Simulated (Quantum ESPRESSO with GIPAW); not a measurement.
**K2SnCl6: NMR parameters from first principles**

Wanted: NMR shieldings for each site of K2SnCl6.

Program: Quantum ESPRESSO with GIPAW 8.0dev (patched build). Level of theory: DFT, PBEsol, plane-wave PAW (pslibrary 1.0.0 recipes), scalar-relativistic, GIPAW; a patched development version of the program. Results are calculated unless marked as measured.

This is a report of a sequence of runs, with most program output left out.

## Step 1: Set-up

It takes space group Fm-3m (No. 225, cubic). The conventional cell has a = 9.983 Å, b = 9.983 Å, c = 9.983 Å, α = 90.00°, β = 90.00°, γ = 90.00°. Sn has 6 Cl at 2.45 Å nearest. Nearest to K lie 12 Cl at 3.53 Å. Cl has 1 Sn at 2.45 Å and 4 K at 3.53 Å nearest. Farther neighbours and most contacts between anions are not listed.

The cell is an entry of the Crystallography Open Database; it need not be the form that is stable at ambient conditions.

A relaxation of the atoms beforehand (Quantum ESPRESSO with GIPAW) moved none by more than 0.003 Å.

## Step 2: The SCF step

GIPAW is a response on top of the ground state, so the wavefunctions come first. Their errors pass straight into the induced current, hence the tight threshold. No empty states are asked for: the response is solved without them. The mesh has a spacing of 0.19 Å⁻¹ at most. The PAW files were made with ld1.x from the pslibrary 1.0.0 recipes, with GIPAW reconstruction switched on.

File scf.in:

```
&control
  calculation = 'scf'
  prefix = 'x'
  outdir = './tmp/'
  pseudo_dir = './'
/
&system
  ibrav = 0
  nat = 9
  ntyp = 3
  ecutwfc = 55
  ecutrho = 330
  nbnd = 37
/
&electrons
  conv_thr = 1.0d-10
  mixing_beta = 0.7
  electron_maxstep = 100
/
ATOMIC_SPECIES
  Sn 118.710 Sn.pbesol-dn-kjpaw_psl.1.0.0-gipaw.UPF
  K 39.098 K.pbesol-spn-kjpaw_psl.1.0.0-gipaw.UPF
  Cl 35.450 Cl.pbesol-n-kjpaw_psl.1.0.0-gipaw.UPF
CELL_PARAMETERS angstrom
  0.00000000 4.99150000 4.99150000
  4.99150000 0.00000000 4.99150000
  4.99150000 4.99150000 0.00000000
ATOMIC_POSITIONS crystal
  Sn 0.00000000 0.00000000 0.00000000
  K 0.75000000 0.75000000 0.75000000
  K 0.25000000 0.25000000 0.25000000
  Cl 0.75500000 0.75500000 0.24500000
  Cl 0.24500000 0.24500000 0.75500000
  Cl 0.75500000 0.24500000 0.75500000
  Cl 0.24500000 0.75500000 0.75500000
  Cl 0.24500000 0.75500000 0.24500000
  Cl 0.75500000 0.24500000 0.24500000
K_POINTS automatic
  6 6 6 0 0 0
```

Command:

```sh
$ mpirun -np 4 pw.x -nk 4 -in scf.in > scf.out
```

Elapsed: 55 s, on 4 MPI ranks of Arm Neoverse V2, shared host; peak memory 1.3 GiB.

It converged in 11 cycles to an estimated accuracy of 7e-11 Ry, on 16 irreducible k-points.

## Step 3: Shieldings

The job finds the current that a weak uniform field induces (applied as a long wave, q_gipaw) and the field that this current makes at each nucleus. On atoms with p or d valence electrons much of the paramagnetic part arises close to the nucleus, where the PAW partial waves rebuild the true states. pawproj makes the reconstruction use the PAW data sets' own projectors.

File nmr.in:

```
&inputgipaw
  job = 'nmr'
  prefix = 'x'
  tmp_dir = './tmp/'
  restart_mode = 'from_scratch'
  verbosity = 'low'
  q_gipaw = 0.01
  spline_ps = .true.
  conv_threshold = 1.0d-11
  use_nmr_macroscopic_shape = .false.
  pawproj(1) = .true.
  pawproj(2) = .true.
  pawproj(3) = .true.
/
```

Command:

```sh
$ mpirun -np 4 gipaw.x -in nmr.in > nmr.out
```

Wall time 12 min (4 MPI ranks); peak memory 0.74 GiB.

The f-sum rule is met to 0.0026 of 77.4 (0.003 %). Converged shieldings require that this miss be small, but a small miss does not prove them.

From the symmetric part of each tensor, with principal values σ11 ≤ σ22 ≤ σ33: σ_iso is their mean, the span is σ33 − σ11 and the skew 3(σ_iso − σ22)/span. (gipaw.x prints an anisotropy in another convention.)

```
site  atom no.  atoms in cell  σ_iso (ppm)  span (ppm)  skew
  Sn         1              1         2815           0     -
   K         2              2       1239.2         0.0     -
  Cl         4              6        465.0       636.0  1.00
```

The macroscopic shape term is switched off. For a spherical sample the valence susceptibility of this run would add about 9 ppm to every site, a rough estimate, since the susceptibility converges slowly and lacks part of the PAW terms. Differences within the crystal don't depend on it, but shieldings of different compounds can't be compared to better than a few ppm without it.

Sn and K sit on cubic site symmetry, where the tensor must be isotropic. An axis of order three or more runs through Cl, so two principal values coincide and the skew is ±1. In this run the largest span is that of Cl (site symmetry 4mm), with principal values 253.0, 253.0 and 889.0 ppm.

35Cl also has a quadrupolar coupling here. It is not given: on PAW files the efg job of this gipaw.x leaves out the augmentation charge of neighbouring atoms and can miss by tens of per cent.

## Step 4: NMR parameters by site

Covalently bonded atoms count as neighbours within 1.18 times the sum of their radii. Otherwise a cation's neighbours lie within 1.2 times its shortest bond (1.3 for large cations, each anion's radius taken off where they differ), and an anion's are the cations that count it.

```csv
site,atom no.,atoms in cell,surroundings,bonds (Å),σ_iso (ppm)
Sn,1,1,SnCl6,2.446,2815
K,2,2,KCl12,3.530,1239.2
Cl,4,6,bound to SnK4,2.45 to 3.53,465.0
```

## Step 5: Other settings and structures

Each row names what was changed: another functional shows how far the paramagnetic term hangs on the exchange-correlation form.

Changes of σ_iso (ppm) against the run above (PBEsol, cutoffs 55 and 330 Ry, mesh 6×6×6, 53 min). Times are CPU times of pw.x and gipaw.x together, on 4 MPI ranks of Arm Neoverse V2, shared host; on a shared host they are rough.

```csv
run,CPU time,f-sum miss,Sn,K,Cl
BLYP,53 min,0.0026,+0.8,+3.6,+6.1
```

## Step 6: A bad input

For contrast, the same job on a spoilt input.

Changes to nmr.in since step 3:

```diff
@@ -8,3 +8,3 @@
   spline_ps = .true.
-  conv_threshold = 1.0d-11
+  conv_threshold = 1.0d-04
   use_nmr_macroscopic_shape = .false.
```

It took 5.9 min on 4 MPI ranks; peak memory 0.2 GiB.

The run was cut off at the time limit set for it, so what the fault does to the result is not seen. The fault: a loose response threshold. The first-order states are not solved.

## Step 7: Summary of results

```yaml
119sn_shielding_without_shape_term: 2815 ppm
35cl_shielding_without_shape_term: 465.0 ppm
39k_shielding_without_shape_term: 1239.2 ppm
```

119Sn has one site (SnCl6), with isotropic shielding 2815 ppm (shape term left out). A shift needs a reference, δ = σ_ref − σ, fixed on measured compounds; for 119Sn of this kind at this level too few were at hand, or they scattered too widely about a line, so none is given. A finer mesh and a higher cutoff were not carried through on these files. The largest change with the functional is 6.1 ppm in absolute shielding; part of that drops out once each functional has its own reference line. Spin-orbit coupling is missing, which matters for Sn and for the light atoms bound to such centres. The scalar-relativistic files are used with non-relativistic response operators, which weighs most on the heavy atoms' own shieldings. This build of gipaw.x prints that it is not audited and that its numbers are no references by themselves. It also reports spline_ps as false although the input sets it; why was not traced. 1 further run of this session failed or came with warnings and is not shown (1 cut off at the time limit).

[Logs are printed without paths, hosts, clocks, repeated set-up lines and the standing remarks that a program may print on its own settings, such as how far it seeks lower states.]

[Hosts, paths, dates, database ids (printed as entryN), source tags and the programs' standing remarks are cut or masked in the printed files.]

[Where no reference line passes its bar on scatter, no shift is given, so a measured shift of this compound may stand uncompared.]
